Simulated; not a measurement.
# Rb_Mg (−1) in a 56-atom cell of MgSc2S4 (Fd-3m), part 2 of 2

Wanted: the geometry of Rb_Mg at charge −1 in MgSc2S4 (Fd-3m), and the states that it brings. We take a cell of 56 host atoms with 1 Mg taken out and 1 Rb put in.

Plane-wave PAW DFT, PBEsol; relaxation and single points of a defect supercell at fixed charge in a uniform background.

So far: The starting structure; Relaxing the atoms, PBEsol.

## Step 3: Levels and charges at this geometry

Level of this step: plane-wave PAW DFT, PBEsol; single point of a charged defect supercell on the structure relaxed with PBEsol.

Defect states can disperse in a cell of this size, so the energy is taken again at a 2×2×2 shifted mesh, on the relaxed structure. This run also reports how far each state near the gap is spread.

The sampling is now a 2×2×2 shifted mesh.

qm1.point/input.yaml reads:

```yaml
crystal:
  checkpoint: "../qm1.relax.run"
  host: checkpoint
total_charge: -1
basis:
  ecutwfc: 420
  xc_grid: 2
hamiltonian:
  xc: pbesol
kpoints:
  mp_grid: { grid: [2, 2, 2], shift: [0.5, 0.5, 0.5] }
scf:
  occupations: { method: fermi_dirac, width: 0.01 }
  max_iter: 60
output:
  forces: true
  eigenvalues: true
  charged_corrections:
    epsilon: 6.61
    static_epsilon: 15.67
    defect_position: [0.25, 0.75, 0.75]
  eigenstates: { localisation: true }
  populations: true
  band_densities: [{ bands: [v1, v1] }, { bands: [c1, c1] }]
  write_density: true
  write_potential: true
  volumetric_format: npy
checkpoint:
  read: "../qm1.relax.run"
  write: "../qm1.point.run"
  compress: false
  write_wavefunctions: false
  write_every: 100000
```

Run with:

```bash
$ dft run input.yaml --threads 4 --pin off --max-ram 7536MiB --backend cpu --events-out ev --progress --plain --runs-dir out
```

Numbers of over 12 decimals in the logs are rounded to 6 here.

What it wrote:

```text
[...]
crystal.checkpoint: the structure is that of <dir>, a `relax` run, at its step 7: its result, under pbesol at a charge of -1 e; 56 atoms read, 0 with a starting moment; crystal.structure_sha256 for this input is
[...]
Crystal: 56 atoms, lattice volume = 1184.527 Å³
Basis set: ecut = 420 eV, 23031 PW (Γ), exchange–correlation on 144×144×144 points (8 copies of the dense FFT grid, shifted against one another)
Bands: 280, of which v1, the nominal top of the filled ones, is band 224 counted from 1 (223 counted from 0)
Symmetry: 1 space group operations
[...]
k-points: 4 of 8 (time reversal used)
[...]
Stability of the state it starts from, as read at its close in the unpolarized treatment: not read negative (Ritz values of 1 − χ₀K, real part plus size of imaginary part, from 1.1 to 1.7, by its mixing steps under no symmetry)
[...]
iter 1 solved again at ethr=1.21e-6 eV; its pass at ethr=3.10e-3 eV (dr2=5.42e-3 eV) is discarded
[...]
SCF iter   7: F=-78792.786170 eV  HF=-78792.786170 eV  |F-HF|=5.43e-9  |Δ(HF+E_count)|=   2.14e-8  Δρ=9.69e-7  dr2=1.92e-8  ethr=2.23e-11  ⟨swp⟩=7.0  Hψ=6160  notcnv=0
SCF 1 converged in 7 iterations: F = -78792.786170 eV  dr2 = 1.92e-8
[...]
SCF converged after 7 iterations
Free energy (F): -78792.786170 eV
[...]
Internal energy: -78792.786170 eV  (E = F + TS)
E sigma→0 (E₀):  -78792.786170 eV
Fermi energy:    6.985472 eV
[...]
--- Forces (eV/Å), atoms counted from 1 ---
  atom   1  Mg    -0.00294747    -0.00536017    -0.00486657
  atom   2  Mg     0.00059313     0.00019448    -0.00033527
  [... 3 atoms left out ...]
  atom   6  Rb     0.02431298     0.02372161     0.02487814
  [... 19 atoms left out ...]
  atom  26  S      0.02101157    -0.00898495    -0.00681201
  [... 5 atoms left out ...]
  atom  32  S     -0.00496257     0.00198226     0.00397808
  [... 3 atoms left out ...]
  atom  36  S     -0.00036354    -0.01092551    -0.00923359
  [... 1 atom left out ...]
  atom  38  S     -0.00808873    -0.00784294     0.02502552
  [... 3 atoms left out ...]
  atom  42  S     -0.03439477    -0.03645734    -0.03588907
  [... 2 atoms left out ...]
  atom  45  S     -0.01321834     0.00000362    -0.01230570
  [... 3 atoms left out ...]
  atom  49  S      0.01199004    -0.00311039    -0.00092194
  atom  50  S     -0.01689108    -0.01528173    -0.00031852
  [... 3 atoms left out ...]
  atom  54  S     -0.01027804     0.02391843    -0.00640974
  [... 2 atoms left out ...]
  max |Σ_I F_I| component: 4.97e-6 eV/Å
--- Charged-cell corrections in eV (Makov–Payne, q = -1.000 e, ε = 6.610 of the electrons, 15.670 with the ions) ---
[...]
E_corr1          = +0.292086  (monopole, q²α_M/2εL)
  F Makov-Payne    = n/a  (the rows are of the electrons' constant alone; dft place-levels tells what screens the charge)
[...]
--- Band table (eV) ---
[...]
[... further k-points left out ...]
--- Löwdin populations: 56 sites ---
  site symbol       q [e]
     0     Mg      8.5602
     1     Mg      8.5605
  [... 3 atoms left out ...]
     5     Rb      8.2748
  [... 19 atoms left out ...]
    25      S      6.5353
  [... 5 atoms left out ...]
    31      S      6.7334
  [... 3 atoms left out ...]
    35      S      6.7339
  [... 1 atom left out ...]
    37      S      6.5352
  [... 3 atoms left out ...]
    41      S      6.5361
  [... 2 atoms left out ...]
    44      S      6.7336
  [... 3 atoms left out ...]
    48      S      6.7326
    49      S      6.7334
  [... 3 atoms left out ...]
    53      S      6.5352
  [... 2 atoms left out ...]
  spilling = 0.004981 (of n_electrons = 448.000000)
--- Band densities, each state counted as filled ---
  window                                       electrons  max residual (eV)  cut levels
  bands: [v1, v1]                               2.000000             2.1e-9           0
  bands: [c1, c1]                               2.000000             2.2e-4           0
```

Run time: 72 s. Hardware: 4 threads of Intel Xeon 6975P-C (Granite Rapids), shared host; peak memory 5.4 GiB; 4.6 min of CPU time.

Under PBEsol at a 2×2×2 shifted mesh the largest force component on this structure is 0.04 eV/Å.

From eigenstates.tsv, first k-point; energies on the run's zero. The participation number counts the atoms that a state is spread over, of 56; bands count from 0.

| spin | band | energy (eV) | occupation | participation | largest share on | share |
| --- | --- | --- | --- | --- | --- | --- |
| both | 218 | 5.556 | 2.00 | 33.2 | S41 | 0.05 |
| both | 219 | 5.641 | 2.00 | 8.7 | S42 | 0.30 |
| both | 220 | 5.740 | 2.00 | 25.2 | S42 | 0.09 |
| both | 221 | 5.741 | 2.00 | 25.2 | S42 | 0.09 |
| both | 222 | 5.982 | 2.00 | 27.8 | S26 | 0.10 |
| both | 223 | 5.984 | 2.00 | 27.6 | S38 | 0.09 |
| both | 224 | 7.987 | 0.00 | 24.3 | Sc15 | 0.09 |
| both | 225 | 7.999 | 0.00 | 28.2 | Sc15 | 0.07 |
| both | 226 | 8.000 | 0.00 | 28.2 | Sc23 | 0.07 |
| both | 227 | 8.243 | 0.00 | 28.4 | Sc14 | 0.07 |
| both | 228 | 8.244 | 0.00 | 28.4 | Sc24 | 0.07 |

Under PBEsol at the first k-point of a 2×2×2 shifted mesh, the highest filled state is spread over 28 of 56 atoms, and the lowest empty one, 2.00 eV above it, is spread over 24 of 56 atoms.

Löwdin populations of the atoms near the centre, and their excess over far atoms of the same element, which can also hold differences between inequivalent host sites (the log counts sites from 0):

| atom | distance from the centre (Å) | electrons | excess |
| --- | --- | --- | --- |
| Rb6 | 0.03 | 8.275 | - |
| S42 | 2.77 | 6.536 | -0.173 |
| S54 | 2.79 | 6.535 | -0.174 |
| S26 | 2.79 | 6.535 | -0.174 |
| S38 | 2.79 | 6.535 | -0.174 |
| S36 | 4.35 | 6.734 | 0.025 |
| S50 | 4.35 | 6.733 | 0.024 |
| S45 | 4.35 | 6.734 | 0.025 |

Smooth density of the highest filled band in the ac plane at fractional y = 0.750, through the centre, with atoms of Rb and Mg within 0.45 Å of it.

Values in units of 1e-3 Å⁻³, 13 rows by 16 columns, each cell a mean:
```
0.1 0.5 0.7 0.3 0.0 0.1 0.2 0.1 0.1 0.4 0.4 0.2 0.4 1.1 1.1 0.3
0.3 1.5 1.6 0.4 0.6 0.4 0.3 0.1 0.3 1.1 1.2 0.3 0.5 2.4 2.6 0.6
0.2 0.6 1.0 4.7 4.9 2.0 0.2 0.0 0.1 0.5 0.6 0.2 0.1 0.6 0.8 0.3
0.1 0.3 0.7 2.6 6.7 2.5 0.1 0.1 0.1 0.3 0.5 0.2 0.1 0.4 0.4 0.1
0.3 1.5 1.6 0.5 2.0 1.1 0.8 0.3 0.2 0.9 1.6 0.6 0.4 2.2 2.0 0.5
0.1 0.8 1.1 0.3 0.1 0.5 0.6 0.2 0.1 0.2 0.5 0.2 0.5 1.9 1.9 0.5
0.0 0.1 0.1 0.1 0.1 0.2 0.3 0.1 0.1 0.2 0.1 0.0 0.1 0.4 0.5 0.2
0.3 1.2 1.2 0.3 0.4 1.4 1.9 0.6 0.3 0.7 0.5 0.1 0.1 0.7 1.5 0.8
0.4 1.7 2.1 0.6 0.3 1.0 1.7 0.6 0.2 0.6 0.7 0.4 0.1 0.2 0.6 0.4
0.1 0.3 0.3 0.1 0.0 0.1 0.4 0.2 0.0 0.2 0.3 0.2 0.4 0.1 0.0 0.0
0.2 1.0 1.5 0.5 0.2 0.4 0.7 0.4 0.1 0.4 0.6 0.3 0.2 0.3 0.2 0.2
0.2 0.8 1.4 0.5 0.3 1.2 1.5 0.6 0.1 0.3 0.5 0.3 0.2 0.6 1.2 0.7
0.0 0.1 0.2 0.1 0.1 0.4 0.4 0.2 0.0 0.0 0.1 0.0 0.1 0.4 0.6 0.3
```
Columns run along a (10.6 Å), rows up along c (10.6 Å). Atoms in or near the plane, at fractional coordinates: Rb at (0.25, 0.75), Mg at (0.75, 0.25).

Smooth density of the lowest empty band in the ac plane at fractional y = 0.750, through the centre, with atoms of Rb and Mg within 0.45 Å of it.

Ten steps, logarithmic in the rise over the least value, from '0' (0.02 × 1e-3 Å⁻³) to '9' (2.86 × 1e-3 Å⁻³), each cell a mean:
```
543100000001245678888766788876
420133222332013578998656789886
312454323454302467776555567775
113454333455420233467888875443
013444666544320002689999997511
012235777632320003689999997520
012335777633320003689999997520
013444555444420122578999987422
202454333455421355566666665554
410344323344202578887544578876
531011111221024678998766789886
654320000012455677887655677776
676642000135677666665433456666
788752333236888765433344323456
789756777656898753356777764346
788668999875788642578999987425
676568999986577533689988998524
565468999986466524789899898633
666478999986566524789898898623
787668999986687643689989997525
889757888866898752478888876346
889854555536898764345666543356
778752111036787766543222234566
666531000024566667776544567776
```
Columns run along a (10.6 Å), rows up along c (10.6 Å). Atoms in or near the plane, at fractional coordinates: Rb at (0.25, 0.75), Mg at (0.75, 0.25).

Valence density in the ac plane at fractional y = 0.750, through the centre, with atoms of Rb and Mg within 0.45 Å of it. It is the smooth field of the valence electrons, not physical close to the nuclei.

Values in e/Å³, 13 rows by 16 columns, each cell a mean:
```
 0  0  0  0  0  0  0  0  0  0  0  0  0  0  0  0
 0  0  0  0  0  0  0  0  0  0  0  0  0  0  0  0
 0  0  0  1  2  1  0  0  0  0  0  0  0  0  0  0
 0  0  0  2  2  1  0  0  0  0  0  0  0  0  0  0
 0  0  0  0  0  0  0  0  0  0  0  0  0  0  0  0
 0  0  0  0  0  0  0  0  0  0  0  0  0  0  0  0
 0  0  0  0  0  0  0  0  0  0  0  0  0  0  0  0
 0  0  0  0  0  0  0  0  0  0  0  0  0  0  0  0
 0  0  0  0  0  0  0  0  0  0  0  0  0  0  0  0
 0  0  0  0  0  0  0  0  0  0  0  7 12  0  0  0
 0  0  0  0  0  0  0  0  0  0  0  1  2  0  0  0
 0  0  0  0  0  0  0  0  0  0  0  0  0  0  0  0
 0  0  0  0  0  0  0  0  0  0  0  0  0  0  0  0
```
Columns run along a (10.6 Å), rows up along c (10.6 Å). Atoms in or near the plane, at fractional coordinates: Rb at (0.25, 0.75), Mg at (0.75, 0.25).

From the caveats of place-levels on the PBEsol run of this state at a 2×2×2 shifted mesh, each cut to its opening words:

- charge −1: it parts from the run at its places by a charge that spreads by about 4.8 Å along one vector (1.8 Å or more is wide), by its potential at epsilon 6.61, taken [...]
- charge −1: its alignment with the host at atomic sites is doubtful: the mean over the far sites moves by +0.0701 eV from their farther parts to their nearer, more than [...]

## Step 4: What came out

- charge: −1
- total moment: none, the run has no spin polarisation
- energy gained in the first finished relaxation of this state as set up: 3.12 eV, from the randomly displaced start
- largest displacement from the ideal sites: 0.35 Å
- neighbours of Rb6: S 2.78, S 2.78, S 2.78, S 2.80, S 4.32, S 4.32, S 4.33, S 4.36, S 4.36, S 4.36, S 4.38, S 4.38, S 4.38 Å
- move of Rb6 off its site: 0.03 Å
- highest filled state at the first k-point: spread over 28 of 56 atoms
- lowest empty state at the first k-point: 2.00 eV above it, spread over 24 of 56 atoms

**Reading.** At charge −1 the cell relaxes by 3.12 eV from its start (a figure that depends in part on that start) in its first finished relaxation; after the last one (PBEsol) atoms stand up to 0.35 Å from the ideal sites; at the first k-point the highest filled state is spread over 28 of 56 atoms and the lowest empty one lies 2.00 eV above it. place-levels (PBEsol) holds charge −1 at 0 μB, and puts (0/−1) at 0.01 eV above the valence top, with a gap of 1.46 eV. The energy fell by 3.123 eV from the randomly displaced start; against the sites as typed, S38 ends farthest off, by 0.35 Å, once the mean shift is taken out. Against a neutral run at the same places, place-levels reads the difference in charge as wide (4.83 Å where it is widest against the cell, wide from 1.83 Å); the carrier so read can be that of either run. Keep in mind: PBEsol makes the gap too small and tends to spread out bound carriers.

[Logs are printed without paths, hosts, clocks, repeated set-up lines and the standing remarks that a program may print on its own settings, such as how far it seeks lower states.]

[Hosts, paths, dates, database ids (printed as entryN), source tags and the programs' standing remarks are cut or masked in the printed files.]

[A defect's name tells the site on which it was built; relaxed atoms can leave that site.]

[For some hosts the program warned that the k-mesh of the response run may be too coarse for force constants and the static dielectric constant; such warnings are not shown here.]
